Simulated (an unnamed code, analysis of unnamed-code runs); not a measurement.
# NV (−1) in a 128-atom cell of C (Fd-3m), part 2 of 2

Wanted: the geometry of NV at charge −1 in C (Fd-3m), and the states that it brings. We take a cell of 128 host atoms with 1 site emptied and 1 N put on a site of the host.

unnamed code; plane-wave PAW DFT, PBE; relaxation and single points of a defect supercell at fixed charge in a uniform background.

So far: Starting point; Geometry, PBE.

### Step 3. Single point

Level of this step: plane-wave PAW DFT, PBE; single point of a charged defect supercell on the structure relaxed with PBE (unnamed code).

The relaxed structure is kept and the sampling changed to a 2×2×2 shifted mesh. This run also reports how far each state near the gap is spread, and the spin density at the nuclei.

The sampling is now a 2×2×2 shifted mesh.

qm1_M2.point/input.yaml

```yaml
crystal:
  checkpoint: "../qm1_M2.relax_smeared.run"
  host: checkpoint
total_charge: -1
basis:
  ecutwfc: 420
  xc_grid: 2
hamiltonian:
  xc: pbe
kpoints:
  mp_grid: { grid: [2, 2, 2], shift: [0.5, 0.5, 0.5] }
magnetization:
  spin_polarized: true
  initial_magnetization: 2
  spin_locking: { lock_magnetization: hard }
scf:
  occupations: { method: fermi_dirac, width: 0.01 }
  max_iter: 100
output:
  forces: true
  eigenvalues: true
  charged_corrections:
    epsilon: 5.85
    static_epsilon: 5.85
    defect_position: [0.5, 0.5, 0.5]
  eigenstates: { localisation: true }
  populations: true
  efg: {}
  band_densities: [{ bands: [v1, v1] }, { bands: [c1, c1] }]
  write_density: true
  write_potential: true
  volumetric_format: npy
  elf: true
checkpoint:
  read: "../qm1_M2.relax_smeared.run"
  write: "../qm1_M2.point.run"
  compress: false
  write_wavefunctions: false
  write_every: 100000
```

The run is started by

```
> dft run input.yaml --threads 4 --pin off --max-ram 14131MiB --backend cpu --events-out ev --progress --plain --runs-dir out
```

Numbers of over 12 decimals in the logs are rounded to 6 here.

The log of the run:

```text
[...]
Warning: at least one further symmetry operation maps every atom of the structure, as the run holds it, onto an atom to within 2.03e-5 (fractional), and is not used: no operation is sought that the atoms, as the run holds them, miss by more than 2.00e-5, [...]
crystal.checkpoint: the structure is that of <dir>, a `relax` run, at its step 6: its result, under pbe at a charge of -1 e; 127 atoms read, 0 with a starting moment; crystal.structure_sha256 for this input is
[...]
Crystal: 127 atoms, lattice volume = 728.945 Å³
Basis set: ecut = 420 eV, 14211 PW (Γ), exchange–correlation on 144×144×144 points (8 copies of the dense FFT grid, shifted against one another)
Bands: 383, of which v1, the nominal top of the filled ones, is band 255 counted from 1 (254 counted from 0)
Symmetry: 1 space group operations
[...]
k-points: 4 of 8 (time reversal used)
[...]
Starting moments: Σ|m| = 2 μB on 127 of 127 sites; this step starts from the density that it was given
[...]
SCF iter   7: F=-31965.003315 eV  HF=-31965.003315 eV  |F-HF|=5.46e-9  |Δ(HF+E_count)|=   8.32e-8  Δρ=6.32e-7 (↑6.00e-7 ↓6.32e-7)  dr2=5.05e-9  dr2_m=5.09e-10  M=2.000 μB ∫|m|=2.222 μB  ethr=1.23e-11  ⟨swp⟩=7.1  Hψ=14339  notcnv=0
SCF 1 converged in 7 iterations: F = -31965.003315 eV  dr2 = 5.05e-9
[...]
SCF converged after 7 iterations
Stability checked in part: among states of this total moment the steps that led to this state did not find it unstable. No probe was made; neither looks for a lower state of another moment (fixed_total_moment; see scf.lower_state_search)
Magnetization: 2.0000 μB (256.0000 up, 254.0000 down)
Absolute magnetization: 2.2219 μB (∫|ρ↑−ρ↓|, with the PAW one-centre terms)
[...]
Per-site moments (μB) at R_I (Å): [(-0.000115578, 0.638117), (0.000558775, 0.638061), (-7.369636008033565e-5, 0.637730), [... 124 left out ...]
Free energy (F): -31965.003315 eV
[...]
Internal energy: -31965.003315 eV  (E = F + TS)
E sigma→0 (E₀):  -31965.003315 eV
Fermi energy:    15.381055 (↑ 16.234274, ↓ 15.053224) eV
[...]
--- Forces (eV/Å), atoms counted from 1 ---
  atom   1  C     -0.00264380     0.00064961     0.00081985
  atom   2  C      0.00290756     0.00587315     0.00559437
  [... 51 atoms left out ...]
  atom  54  N     -0.22265624     0.22114061     0.21994628
  [... 22 atoms left out ...]
  atom  77  C     -0.05650523     0.00792162    -0.04512579
  atom  78  C      0.20840073    -0.21061983     0.29482353
  atom  79  C     -0.01493611     0.06406774    -0.05390792
  [... 3 atoms left out ...]
  atom  83  C     -0.05741830    -0.04519618     0.00757711
  atom  84  C      0.20691182     0.29290981    -0.20978793
  atom  85  C     -0.29863810    -0.21175540    -0.21153709
  atom  86  C      0.04355753     0.05365742     0.01413996
  [... 3 atoms left out ...]
  atom  90  C     -0.01555816    -0.05234650     0.06337951
  [... 1 atom left out ...]
  atom  92  C      0.04473299     0.01405060     0.05509560
  [... 35 atoms left out ...]
  max |Σ_I F_I| component: 1.11e-5 eV/Å
--- PAW observables at the nuclei: V_zz in 10²¹ V/m², potentials from the cell's mean, atoms counted from 1 ---
  [... 106 lines on atoms farther from the defect left out ...]
  atom  54  N  V_zz =   -14.357927   η = 0.0004   by run symmetry: allowed
            electrostatic potential = -518.480041 V   contact ρ = 1411.567764 e/Å³   contact ρ_s (e/Å³): all electrons -0.075029, valence -0.070375
  [... 44 lines on atoms farther from the defect left out ...]
  atom  77  C  V_zz =    -0.892200   η = 0.3759   by run symmetry: allowed
[...]
atom  78  C  V_zz =    -2.210914   η = 0.0707   by run symmetry: allowed
[...]
atom  79  C  V_zz =    -0.897494   η = 0.3671   by run symmetry: allowed
[...]
atom  83  C  V_zz =    -0.892365   η = 0.3759   by run symmetry: allowed
[...]
atom  84  C  V_zz =    -2.211393   η = 0.0708   by run symmetry: allowed
[...]
atom  85  C  V_zz =    -2.224327   η = 0.0697   by run symmetry: allowed
[...]
atom  86  C  V_zz =    -0.899010   η = 0.3760   by run symmetry: allowed
[...]
atom  90  C  V_zz =    -0.897372   η = 0.3671   by run symmetry: allowed
[...]
atom  92  C  V_zz =    -0.899154   η = 0.3763   by run symmetry: allowed
[...]
--- Charged-cell corrections in eV (Makov–Payne, q = -1.000 e, ε = 5.850) ---
[...]
E_corr1          = +0.394979  (monopole, q²α_M/2εL)
[...]
--- Band table (eV; the first three rows and the last of 8) ---
[...]
[... further k-points left out ...]
--- Löwdin populations: 127 sites ---
  site symbol       q [e]    m [muB]
     0      C      3.9910    -0.0002
     1      C      3.9914     0.0010
  [... 51 atoms left out ...]
    53      N      5.1970     0.0024
  [... 22 atoms left out ...]
    76      C      3.9807    -0.0147
    77      C      4.1242     0.5517
    78      C      3.9806    -0.0149
  [... 3 atoms left out ...]
    82      C      3.9807    -0.0147
    83      C      4.1243     0.5516
    84      C      4.1254     0.5486
    85      C      3.9806    -0.0146
  [... 3 atoms left out ...]
    89      C      3.9806    -0.0149
  [... 1 atom left out ...]
    91      C      3.9806    -0.0146
  [... 35 atoms left out ...]
  spilling = 0.003712 (of n_electrons = 510.000000)
--- Band densities, each state counted as filled ---
  window                                       electrons  max residual (eV)  cut levels
  bands: [v1, v1]                    1.000000 + 1.000000             2.2e-4           0
  bands: [c1, c1]                    1.000000 + 1.000000             2.3e-4           0
```

Elapsed: 4.6 min, on 4 threads of Arm Neoverse V1, shared host; peak memory 5.6 GiB; 18 min of CPU time.

Under PBE at a 2×2×2 shifted mesh the largest force component on this structure is 0.30 eV/Å, so it isn't at rest in these settings.

From eigenstates.tsv, first k-point; energies on the run's zero. The participation number counts the atoms that a state is spread over, of 127; bands count from 0.

```csv
spin,band,energy (eV),occupation,participation,largest share on,share
down,248,11.786,1.00,113.6,C85,0.01
down,249,11.893,1.00,26.0,N54,0.16
down,250,12.200,1.00,120.1,C85,0.02
down,251,12.686,1.00,108.3,C78,0.03
down,252,12.697,1.00,119.9,C109,0.01
down,253,14.316,1.00,10.6,N54,0.22
down,254,15.964,0.00,6.0,C85,0.37
down,255,16.180,0.00,5.8,C78,0.29
down,256,17.652,0.00,107.9,C53,0.02
down,257,17.691,0.00,120.5,C34,0.01
down,258,17.694,0.00,118.6,C53,0.01
up,250,12.153,1.00,115.7,C85,0.02
up,251,12.585,1.00,102.2,N54,0.03
up,252,12.651,1.00,115.5,C78,0.02
up,253,13.799,1.00,9.3,N54,0.29
up,254,14.771,1.00,5.8,C85,0.38
up,255,14.971,1.00,5.6,C78,0.29
up,256,17.638,0.00,108.8,C53,0.02
up,257,17.675,0.00,119.5,C53,0.01
up,258,17.681,0.00,120.5,C34,0.01
up,259,17.757,0.00,111.6,C31,0.01
up,260,17.789,0.00,115.8,C14,0.01
```

Under PBE at the first k-point of a 2×2×2 shifted mesh, the highest filled state is spin up, spread over 6 of 127 atoms, and the lowest empty one, 0.99 eV above it, is spin down, spread over 6 of 127 atoms.

Löwdin populations of the atoms near the centre, and their excess over far atoms of the same element, which can also hold differences between inequivalent host sites (the log counts sites from 0):

```csv
atom,distance from the centre (Å),electrons,excess
C78,1.66,4.124,0.133
C84,1.66,4.124,0.133
C85,1.66,4.125,0.134
N54,1.70,5.197,-
C77,2.50,3.981,-0.011
C79,2.50,3.981,-0.011
C83,2.50,3.981,-0.011
C90,2.50,3.981,-0.011
```

The largest moments in the atoms' spheres: C78 0.24, C84 0.24, C85 0.24, C70 0.02, C82 0.02, C93 0.02 μB.

Contact couplings A = (2/3) μ0 ge μB gN μN ρs / (2S h), for each element's most abundant magnetic isotope:

```csv
atom,isotope,distance from the centre (Å),contact spin density (e/Å³),A (MHz)
C84,13C,1.66,1.31,108.8
C78,13C,1.66,1.31,108.8
C85,13C,1.66,1.30,108.0
C72,13C,3.90,0.185,15.4
C89,13C,3.90,0.185,15.4
C70,13C,3.89,0.182,15.2
C82,13C,3.90,0.182,15.2
C93,13C,3.90,0.182,15.1
C87,13C,3.90,0.182,15.1
C101,13C,3.90,0.160,13.4
```

Spin density in the ac plane at fractional y = 0.500, through the centre, with atoms of C within 0.45 Å of it.

Ten even steps from '0' (-0.02 e/Å³) to '9' (0.26 e/Å³), each cell a mean:
```
0000000000000010000000000000
0000000000000000000000000000
0000000000000000000000000000
0000000000000011100000000000
0000000000000011100000000000
0000000000000000000000000000
0000000000000000000000000000
0000000000000000010000000000
0000000000001122111000000000
0000000000000147611000110000
0000000000000026951000110000
0000000000000001341000011000
0000000000000000011000000000
0000000000000122110000000000
0000000000000147731000000000
0000000000000026952000000000
0000000000000000221000000000
0000000000000000010000000000
0000000000000000011000000000
0000000000000011000000100000
0000000000000011100000111000
0000000000000001100000111000
0000000000000000000000000000
0000000000000000000000000000
```
Columns run along a (10.1 Å), rows up along c (10.1 Å). Atoms in or near the plane, at fractional coordinates: C at (0.00, 0.00), C at (0.00, 0.25), C at (0.00, 0.50), C at (0.00, 0.75), C at (0.25, 0.00), C at (0.25, 0.25), C at (0.25, 0.50), C at (0.25, 0.75), C at (0.50, 0.00), C at (0.50, 0.25), C at (0.50, 0.75), C at (0.75, 0.00), C at (0.75, 0.25), C at (0.75, 0.50) and more.

ELF in the ac plane at fractional y = 0.500, through the centre, with atoms of C within 0.45 Å of it. It is the smooth field of the valence electrons, not physical close to the nuclei.

Ten even steps from '0' (0.05) to '9' (0.86), each cell a mean:
```
3563255356325535632553563255
8973015897301589720148972014
7885102698510369851126985112
7767755776765577677557767755
8977985897798589779857977985
2786782288688327868831786882
3563254246335435632553563255
9972014785201589830048973015
6985113688500379852126985102
7767755668950278767557767755
8977984788982048989957977985
1786782167761014778831786782
3563244455210011223553563255
8973004897200156410148973014
6985102688521379962126985102
7767755776775688887557767755
8977995897798579779858977985
1786782178678217868831786782
3563255356324535643553563255
8973004897301489720148973014
6985102688510369851026985202
7767755776775577677557767755
8977985897798589779858977985
1786882278688217868821786882
```
Columns run along a (10.1 Å), rows up along c (10.1 Å). Atoms in or near the plane, at fractional coordinates: C at (0.00, 0.00), C at (0.00, 0.25), C at (0.00, 0.50), C at (0.00, 0.75), C at (0.25, 0.00), C at (0.25, 0.25), C at (0.25, 0.50), C at (0.25, 0.75), C at (0.50, 0.00), C at (0.50, 0.25), C at (0.50, 0.75), C at (0.75, 0.00), C at (0.75, 0.25), C at (0.75, 0.50) and more.

ELF of down spins in the ac plane at fractional y = 0.500, through the centre, with atoms of C within 0.45 Å of it. It is the smooth field of the valence electrons, not physical close to the nuclei.

Ten even steps from '0' (0.04) to '9' (0.87), each cell a mean:
```
3563255346325535632553563255
8973015897301589720148972014
6885102688510368851126885112
7767744776765577677557767755
8977985797798579779857977985
2786782278688327867831786782
3563244246335535632553563255
8972014785201589830148973014
6885113678510379852126885112
7767755668950156677657767755
7977984688982036679857977985
2786782157762036668831786782
3563244455210036533553563255
8973004897200146520148973014
6885102688521356652126885102
7767755776775688677557767755
8977985797798579779857977985
1786782178678317868831786782
3563255356324535643553563255
8973014897301489730148973014
6885102688511368851126885212
7767755776775577677557767755
8977985897798579779857977985
1786782278688217868821786782
```
Columns run along a (10.1 Å), rows up along c (10.1 Å). Atoms in or near the plane, at fractional coordinates: C at (0.00, 0.00), C at (0.00, 0.25), C at (0.00, 0.50), C at (0.00, 0.75), C at (0.25, 0.00), C at (0.25, 0.25), C at (0.25, 0.50), C at (0.25, 0.75), C at (0.50, 0.00), C at (0.50, 0.25), C at (0.50, 0.75), C at (0.75, 0.00), C at (0.75, 0.25), C at (0.75, 0.50) and more.

From the caveats of place-levels on the PBE run of this state at a 2×2×2 shifted mesh, each cut to its opening words:

- charge −1 (2 μB): it parts from the run at its places by a charge that spreads by about 1.5 Å along one vector (1.4 Å or more is wide), by its potential at epsilon 5.85, taken [...]

### Step 4. Summary of results

* charge: −1
* total moment: 2.00 μB, locked in the input
* energy gained in the first finished relaxation of this state as set up: 8.41 eV, from the randomly displaced start
* largest displacement from the ideal sites: 0.15 Å
* atoms nearest to the centre: C 1.66, C 1.66, C 1.66, N 1.70, C 2.50, C 2.50, C 2.50, C 2.50, C 2.50, C 2.50, C 2.52, C 2.52, C 2.52, C 2.52 Å
* highest filled state at the first k-point: spin up, spread over 6 of 127 atoms
* lowest empty state at the first k-point: 0.99 eV above it, spin down, spread over 6 of 127 atoms

What this shows: At charge −1 the cell relaxes by 8.41 eV from its start (a figure that depends in part on that start) in its first finished relaxation; after the last one (PBE) atoms stand up to 0.15 Å from the ideal sites; at the first k-point the highest filled state is spread over 6 of 127 atoms and the lowest empty one lies 0.99 eV above it. place-levels (PBE) holds charge −1 at 2 μB. The energy fell by 8.415 eV from the randomly displaced start; against the sites as typed, N54 ends farthest off, by 0.15 Å. Against a neutral run at the same places, place-levels reads the difference in charge as wide (1.52 Å where it is widest against the cell, wide from 1.43 Å); the carrier so read can be that of either run. Limits: PBE makes the gap too small and tends to spread out bound carriers; force components of up to 0.30 eV/Å remain in a run at the final settings.

[Logs are printed without paths, hosts, clocks, repeated set-up lines and the standing remarks that a program may print on its own settings, such as how far it seeks lower states.]

[Hosts, paths, dates, database ids (printed as entryN), source tags and the programs' standing remarks are cut or masked in the printed files.]

[A defect's name tells the site on which it was built; relaxed atoms can leave that site.]

[For some hosts the program warned that the k-mesh of the response run may be too coarse for force constants and the static dielectric constant; such warnings are not shown here.]
